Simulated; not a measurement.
# Hf_Mg in MgF2 (P4_2/mnm), charge 0, part 2 of 2

How does the lattice of MgF2 (P4_2/mnm) respond to Hf_Mg at charge 0, and which states lie at the filling edge? The model is a cell of 72 host atoms with 1 Mg taken out and 1 Hf put in.

Plane-wave PAW DFT, PBEsol; relaxation and single points of a defect supercell.

So far: Set-up; Relaxing the atoms, PBEsol.

## (3) Single point

Level of this step: plane-wave PAW DFT, PBEsol; single point of a neutral defect supercell on the structure relaxed with PBEsol; PAW set soft_1.

Defect states can disperse in a cell of this size, so the energy is taken again at a 2×2×2 shifted mesh, on the relaxed structure. This run also reports how far each state near the gap is spread, and the spin density at the nuclei.

The sampling is now a 2×2×2 shifted mesh.

Input file q0_M2.point/input.yaml:

```yaml
crystal:
  checkpoint: "../q0_M2.relax.run"
  host: checkpoint
basis:
  ecutwfc: 420
  xc_grid: 2
hamiltonian:
  xc: pbesol
  pseudopotentials: { kind: paw, paw: { folder: soft_1 }, xc_functional: pbe }
kpoints:
  mp_grid: { grid: [2, 2, 2], shift: [0.5, 0.5, 0.5] }
magnetization:
  spin_polarized: true
  initial_magnetization: 2
  spin_locking: { lock_magnetization: hard }
scf:
  occupations: { method: fermi_dirac, width: 0.01 }
  max_iter: 80
output:
  forces: true
  eigenvalues: true
  charged_corrections:
    epsilon: [2.03, 2.03, 2.06]
    static_epsilon: [5.73, 5.73, 4.84]
    defect_position: [0.5, 0.5, 0.666667]
  eigenstates: { localisation: true }
  populations: true
  efg: {}
  band_densities: [{ bands: [v1, v1] }, { bands: [c1, c1] }]
  write_density: true
  write_potential: true
  volumetric_format: npy
  elf: true
checkpoint:
  read: "../q0_M2.relax.run"
  write: "../q0_M2.point.run"
  compress: false
  write_wavefunctions: false
  write_every: 100000
```

Command:

```
dft run input.yaml --threads 4 --pin off --max-ram 15073MiB --backend cpu --events-out ev --progress --plain --runs-dir out
```

Numbers of over 12 decimals in the logs are rounded to 6 here.

What it wrote:

```text
[...]
crystal.checkpoint: the structure is that of <dir>, a `relax` run, at its step 18: its result, under pbesol at a charge of 0 e; 72 atoms read, 0 with a starting moment; crystal.structure_sha256 for this input is
Hf: output.efg is read without spin–orbit coupling, which moves field gradients at and beside such atoms by some per cent and up to a factor of two; PAW files take it under magnetization.noncollinear and magnetization.spin_orbit
[...]
Crystal: 72 atoms, lattice volume = 791.292 Å³
Basis set: ecut = 420 eV, 15483 PW (Γ), exchange–correlation on 128×128×128 points (8 copies of the dense FFT grid, shifted against one another)
Bands: 369, of which v1, the nominal top of the filled ones, is band 296 counted from 1 (295 counted from 0)
Symmetry: 1 space group operations
[...]
k-points: 4 of 8 (time reversal used)
[...]
Stability of the state it starts from, as read at its close in the collinear treatment: not read negative (Ritz values of 1 − χ₀K, real part plus size of imaginary part, from 1.0 to 1.2, by its mixing steps under no symmetry); [...]
Starting moments: Σ|m| = 2 μB on 72 of 72 sites; this step starts from the density that it was given
[...]
iter 1 solved again at ethr=2.42e-8 eV; its pass at ethr=3.10e-3 eV (dr2=1.43e-4 eV) is discarded
[...]
SCF iter   6: F=-98112.427775 eV  HF=-98112.427775 eV  |F-HF|=2.91e-10  |Δ(HF+E_count)|=   3.59e-9  Δρ=4.60e-7 (↑4.60e-7 ↓3.15e-7)  dr2=4.20e-9  dr2_m=2.80e-10  M=2.000 μB ∫|m|=2.027 μB  ethr=5.03e-12  ⟨swp⟩=7.8  Hψ=16690  notcnv=0
SCF 1 converged in 6 iterations: F = -98112.427775 eV  dr2 = 4.20e-9
[...]
SCF converged after 6 iterations
[...]
Magnetization: 2.0000 μB (297.0000 up, 295.0000 down)
Absolute magnetization: 2.0403 μB (∫|ρ↑−ρ↓|, with the PAW one-centre terms)
[...]
Per-site moments (μB) at R_I (Å): [(0.00100359, 0.814606), (0.000179366, 0.816168), (0.010597, 0.814606), [... 69 left out ...]
Free energy (F): -98112.427775 eV
[...]
Internal energy: -98112.427775 eV  (E = F + TS)
E sigma→0 (E₀):  -98112.427775 eV
Fermi energy:    9.659761 (↑ 9.745539, ↓ 6.196121) eV
[...]
--- Forces (eV/Å), atoms counted from 1 ---
  atom   1  Mg     0.00294923     0.00229461     0.00045849
  atom   2  Mg    -0.00121887    -0.00234698    -0.00016844
  [... 12 atoms left out ...]
  atom  15  F     -0.00001497     0.00820584    -0.00551029
  [... 12 atoms left out ...]
  atom  28  F      0.00607966    -0.00468337     0.00437398
  [... 5 atoms left out ...]
  atom  34  F     -0.00024560     0.00238584    -0.00061419
  atom  35  F      0.00047480    -0.00052010    -0.00148161
  [... 12 atoms left out ...]
  atom  48  F     -0.00431006     0.00528304    -0.00253846
  [... 5 atoms left out ...]
  atom  54  F     -0.00334395    -0.00100142    -0.00433757
  [... 1 atom left out ...]
  atom  56  Mg     0.00013963     0.00080741    -0.00430295
  [... 5 atoms left out ...]
  atom  62  Mg    -0.00536269    -0.00690990    -0.00162991
  [... 5 atoms left out ...]
  atom  68  Hf     0.00497895    -0.00513091     0.01381310
  [... 2 atoms left out ...]
  atom  71  F     -0.00364117     0.00004259    -0.00356038
  [... 1 atom left out ...]
  max |Σ_I F_I| component: 1.15e-5 eV/Å
--- PAW observables at the nuclei: V_zz in 10²¹ V/m², potentials from the cell's mean, atoms counted from 1 ---
  [... 28 lines on atoms farther from the defect left out ...]
  atom  15  F  V_zz =    -4.308470   η = 0.7946   by run symmetry: allowed
            electrostatic potential = -735.329488 V   contact ρ = 3115.496076 e/Å³   contact ρ_s (e/Å³): all electrons +0.507697, valence +0.562967
  [... 24 lines on atoms farther from the defect left out ...]
  atom  28  F  V_zz =    -5.345868   η = 0.5454   by run symmetry: allowed
[...]
atom  34  F  V_zz =    -4.615021   η = 0.8885   by run symmetry: allowed
[...]
atom  35  F  V_zz =    -4.838074   η = 0.3458   by run symmetry: allowed
[...]
atom  48  F  V_zz =    -4.206829   η = 0.5257   by run symmetry: allowed
[...]
atom  54  F  V_zz =    -5.033596   η = 0.5922   by run symmetry: allowed
[...]
atom  56  Mg V_zz =    -0.433920   η = 0.8678   by run symmetry: allowed
[...]
atom  62  Mg V_zz =    -0.442625   η = 0.4440   by run symmetry: allowed
[...]
atom  68  Hf V_zz =   -14.448700   η = 0.6738   by run symmetry: allowed
[...]
atom  71  F  V_zz =    -4.717640   η = 0.6086   by run symmetry: allowed
[...]
--- Band table (eV; the first three rows and the last of 8) ---
[...]
[... further k-points left out ...]
--- Löwdin populations: 72 sites ---
  site symbol       q [e]    m [muB]
     0     Mg      8.3484     0.0045
     1     Mg      8.3446     0.0009
  [... 12 atoms left out ...]
    14      F      7.5927     0.0128
  [... 12 atoms left out ...]
    27      F      7.6568     0.0208
  [... 5 atoms left out ...]
    33      F      7.6266     0.0170
    34      F      7.7730     0.0022
  [... 12 atoms left out ...]
    47      F      7.6227     0.0145
  [... 5 atoms left out ...]
    53      F      7.6285     0.0261
  [... 1 atom left out ...]
    55     Mg      8.3646     0.0281
  [... 5 atoms left out ...]
    61     Mg      8.3507     0.0122
  [... 5 atoms left out ...]
    67     Hf     25.1343     1.5925
  [... 2 atoms left out ...]
    70      F      7.6197     0.0100
  [... 1 atom left out ...]
  spilling = 0.004194 (of n_electrons = 592.000000)
--- Band densities, each state counted as filled ---
  window                                       electrons  max residual (eV)  cut levels
  bands: [v1, v1]                    1.000000 + 1.000000             3.9e-4           0
  bands: [c1, c1]                    1.000000 + 1.000000             3.5e-4           0
```

Run time: 4 min. Hardware: 4 threads of Arm Neoverse V1, shared host; peak memory 5.5 GiB; 15 min of CPU time.

In the SCF lines HF is the Harris–Foulkes energy and dr2 the Hartree energy of the density residual, in eV; the loop may stop once dr2 is under the threshold and the program's other checks hold. Hψ counts applications of the Hamiltonian.

Under PBEsol at a 2×2×2 shifted mesh the largest force component on this structure is 0.01 eV/Å.

From eigenstates.tsv, first k-point; energies on the run's zero. The participation number counts the atoms that a state is spread over, of 72; bands count from 0.

```csv
spin,band,energy (eV),occupation,participation,largest share on,share
down,289,2.207,1.00,28.2,F47,0.08
down,290,2.223,1.00,27.2,F39,0.10
down,291,2.277,1.00,26.3,F4,0.10
down,292,2.296,1.00,17.5,F59,0.18
down,293,2.323,1.00,19.8,F39,0.13
down,294,2.489,1.00,36.2,F39,0.06
down,295,9.900,0.00,41.2,Hf68,0.10
down,296,10.664,0.00,4.0,Hf68,0.49
down,297,10.847,0.00,4.6,Hf68,0.45
down,298,11.014,0.00,3.5,Hf68,0.52
down,299,11.294,0.00,56.6,Hf68,0.04
up,291,2.273,1.00,27.3,F4,0.09
up,292,2.289,1.00,17.9,F59,0.17
up,293,2.316,1.00,19.0,F39,0.14
up,294,2.483,1.00,36.3,F39,0.06
up,295,8.990,1.00,5.1,Hf68,0.41
up,296,9.415,1.00,2.6,Hf68,0.60
up,297,10.078,0.00,2.4,Hf68,0.62
up,298,10.254,0.00,29.0,Hf68,0.15
up,299,11.149,0.00,44.5,Hf68,0.08
up,300,11.272,0.00,60.3,F18,0.03
up,301,11.397,0.00,45.8,Hf68,0.08
```

Under PBEsol at the first k-point of a 2×2×2 shifted mesh, the highest filled state is spin up, spread over 3 of 72 atoms, and the lowest empty one, 0.48 eV above it, is spin down, spread over 41 of 72 atoms.

Valence electrons by atom (Löwdin), nearest atoms first, with the excess over far atoms of the same element, which can also hold differences between inequivalent host sites (the log counts sites from 0):

| atom | distance from the centre (Å) | electrons | excess |
| --- | --- | --- | --- |
| Hf68 | 0.14 | 25.134 | - |
| F71 | 2.05 | 7.620 | -0.157 |
| F28 | 2.11 | 7.657 | -0.120 |
| F15 | 2.13 | 7.593 | -0.184 |
| F34 | 2.15 | 7.627 | -0.150 |
| F48 | 2.15 | 7.623 | -0.154 |
| F54 | 2.27 | 7.629 | -0.148 |
| Mg62 | 3.12 | 8.351 | 0.004 |

The largest moments in the atoms' spheres: Hf68 0.46, F54 0.04, F34 0.02, F15 0.02, F28 0.02, F48 0.02 μB.

Isotropic hyperfine couplings from the contact spin densities (Fermi contact term with core polarisation, no dipolar part), the largest:

```csv
atom,isotope,distance from the centre (Å),contact spin density (e/Å³),A (MHz)
Hf68,177Hf,0.14,24.4,327.5
F3,19F,3.67,0.643,200.4
F53,19F,3.60,0.590,183.8
F54,19F,2.27,0.543,169.4
F15,19F,2.13,0.508,158.3
F28,19F,2.11,0.450,140.4
F34,19F,2.15,0.429,133.9
F71,19F,2.05,0.371,115.7
F48,19F,2.15,0.370,115.3
F16,19F,4.13,0.336,104.7
```

Spin density in the ab plane at fractional z = 0.667, through the centre, with atoms of Mg and F and Hf within 0.45 Å of it.

Values in e/Å³, 13 rows by 16 columns, each cell a mean:
```
0.00 0.00 0.00 0.00 0.00 0.00 0.00 0.00 0.00 0.00 0.00 0.00 0.00 0.00 0.00 0.00
0.00 0.00 0.00 0.00 0.00 0.00 0.00 0.00 0.00 0.00 0.00 0.00 0.00 0.00 0.00 0.00
0.00 0.00 0.00 0.00 0.00 0.00 0.00 0.00 0.00 0.00 0.00 0.00 0.00 0.00 0.00 0.00
0.00 0.00 0.00 0.00 0.00 0.00 0.01 0.01 0.01 0.00 0.00 0.00 0.00 0.00 0.00 0.00
0.00 0.00 0.00 0.00 0.00 0.02 0.05 0.07 0.04 0.00 0.02 0.00 0.00 0.00 0.00 0.00
0.00 0.00 0.00 0.00 0.01 0.03 0.15 0.26 0.09 0.01 0.00 0.00 0.00 0.00 0.00 0.00
0.00 0.00 0.00 0.00 0.00 0.02 0.08 0.13 0.09 0.07 0.03 0.01 0.00 0.00 0.00 0.00
0.00 0.00 0.00 0.00 0.00 0.00 0.01 0.03 0.18 0.24 0.08 0.02 0.00 0.00 0.00 0.00
0.00 0.00 0.00 0.00 0.01 0.06 0.01 0.04 0.10 0.10 0.05 0.01 0.00 0.01 0.00 0.00
0.00 0.00 0.00 0.00 0.00 0.00 0.00 0.02 0.03 0.02 0.01 0.00 0.00 0.00 0.00 0.00
0.00 0.00 0.00 0.00 0.00 0.00 0.00 0.01 0.00 0.00 0.03 0.00 0.00 0.00 0.00 0.00
0.00 0.00 0.00 0.00 0.00 0.00 0.00 0.00 0.00 0.00 0.01 0.00 0.00 0.00 0.00 0.00
0.00 0.00 0.00 0.00 0.00 0.00 0.00 0.00 0.00 0.00 0.00 0.00 0.00 0.00 0.00 0.00
```
Columns run along a (9.3 Å), rows up along b (9.3 Å). Atoms in or near the plane, at fractional coordinates: Mg at (0.00, 0.00), F at (0.32, 0.36), F at (0.15, 0.15), Mg at (0.00, 0.50), F at (0.35, 0.85), F at (0.15, 0.65), Mg at (0.50, 0.00), F at (0.85, 0.35), F at (0.66, 0.15), Hf at (0.50, 0.49), F at (0.85, 0.85), F at (0.66, 0.65).

Electrostatic potential energy in the ab plane at fractional z = 0.667, through the centre, with atoms of Mg and F and Hf within 0.45 Å of it. With pseudopotentials it is smooth inside the atoms' cores, unlike the true potential.

Ten even steps from '0' (-44 eV) to '9' (11 eV), each cell a mean:
```
01689999998400168999999840
46899999878754689999987875
88999998324888899999831488
99999996102899999999610289
99999998425999999999843599
99999999889999999999998999
99976899999999997579999999
99721389999999972138999999
99610389999998872028999999
78854799999866775469999987
13789999998533468999999862
00689999986344347999999830
01689999986345347999999840
46899998677433368999987875
88999984127766789999832488
99999983127988999999610289
99999996459999999999843599
99999999999999999999988999
99976899999999998789999999
99621499999999982138999999
99510399999999961028999999
78754799999877884369999987
13799999998621378999999861
00689999998300068999999830
```
Columns run along a (9.3 Å; values clipped at the 3rd and 97th percentile), rows up along b (9.3 Å). Atoms in or near the plane, at fractional coordinates: Mg at (0.00, 0.00), F at (0.32, 0.36), F at (0.15, 0.15), Mg at (0.00, 0.50), F at (0.35, 0.85), F at (0.15, 0.65), Mg at (0.50, 0.00), F at (0.85, 0.35), F at (0.66, 0.15), Hf at (0.50, 0.49), F at (0.85, 0.85), F at (0.66, 0.65).

Valence density in the ab plane at fractional z = 0.667, through the centre, with atoms of Mg and F and Hf within 0.45 Å of it. It is the smooth field of the valence electrons, not physical close to the nuclei.

Ten steps, logarithmic in the rise over the least value, from '_' (0 e/Å³) to '@' (37 e/Å³), each cell a mean:
```
##++..________________::**##++__________________::**
::..__________..::::::..::::..__________..::--::..::
______________::++**==::________________::++**==::__
____________..--**##++::______________..--**##++::__
______________::==++==..________________::==++==..__
________..____..::::..____________..____....::..____
____..----::..________________..------..____________
__..--****++::________________::++**++::____________
__..--**##++::______________..--**##++::____________
__..::====--..________..::::..::====--..____________
**--........________..--++**==::......__________..==
%%**..______________..++%%@@##--..______________--##
##++..____________....++@@@@%%--..______________::**
--..__________::----::--**##++::________..::--::..::
____________::==**++--..::::::..________::++**==::__
____________::++****--..______________..--**##++::__
____________..--====..__________________::++++==..__
________..____......____________________..::::..____
____..----::..________________..::--::..____________
__..--****==::________________::++**++::____________
__..==**##++::______________..--**##++::____________
__..::====--..________________::==++==..____________
++--......____________..==++--........__________..==
%%**..________________--%%%%**..________________--%%
```
Columns run along a (9.3 Å), rows up along b (9.3 Å). Atoms in or near the plane, at fractional coordinates: Mg at (0.00, 0.00), F at (0.32, 0.36), F at (0.15, 0.15), Mg at (0.00, 0.50), F at (0.35, 0.85), F at (0.15, 0.65), Mg at (0.50, 0.00), F at (0.85, 0.35), F at (0.66, 0.15), Hf at (0.50, 0.49), F at (0.85, 0.85), F at (0.66, 0.65).

From the caveats of place-levels on the PBEsol run of this state at a 2×2×2 shifted mesh, each cut to its opening words:

- charge 0 (2 μB): its displacements don't fall off away from the defect: farther atoms stand 0.026 Å off the host's places

## (4) Summary of results

* charge: 0
* total moment: 2.00 μB, locked in the input
* energy gained in the first finished relaxation of this state as set up: 2.04 eV, from the randomly displaced start
* largest displacement from the ideal sites: 0.53 Å
* neighbours of Hf68: F 2.07, F 2.12, F 2.15, F 2.16, F 2.18, F 2.22 Å
* move of Hf68 off its site: 0.14 Å
* highest filled state at the first k-point: spin up, spread over 3 of 72 atoms
* lowest empty state at the first k-point: 0.48 eV above it, spin down, spread over 41 of 72 atoms
* largest contact hyperfine coupling: 327 MHz (177Hf, Hf68)

What this shows: At charge 0 the cell relaxes by 2.04 eV from its start (a figure that depends in part on that start) in its first finished relaxation; after the last one (PBEsol) atoms stand up to 0.53 Å from the ideal sites; at the first k-point the highest filled state is spread over 3 of 72 atoms and the lowest empty one lies 0.48 eV above it. place-levels (PBEsol) holds charge 0 at 2 μB (lowest) and 0 μB (0.07 eV over the lowest), and puts (+1/0) at 6.61 eV and (0/−1) at 7.21 eV above the valence top, with a gap of 6.89 eV. The energy fell by 2.040 eV from the randomly displaced start; against the sites as typed, F54 ends farthest off, by 0.53 Å, once the mean shift is taken out. What this leaves open: PBEsol makes the gap too small and tends to spread out bound carriers; spin–orbit coupling, which can matter with heavy atoms, is left out.

[Logs are printed without paths, hosts, clocks, repeated set-up lines and the standing remarks that a program may print on its own settings, such as how far it seeks lower states.]

[Hosts, paths, dates, database ids (printed as entryN), source tags and the programs' standing remarks are cut or masked in the printed files.]

[A defect's name tells the site on which it was built; relaxed atoms can leave that site.]

[For some hosts the program warned that the k-mesh of the response run may be too coarse for force constants and the static dielectric constant; such warnings are not shown here.]
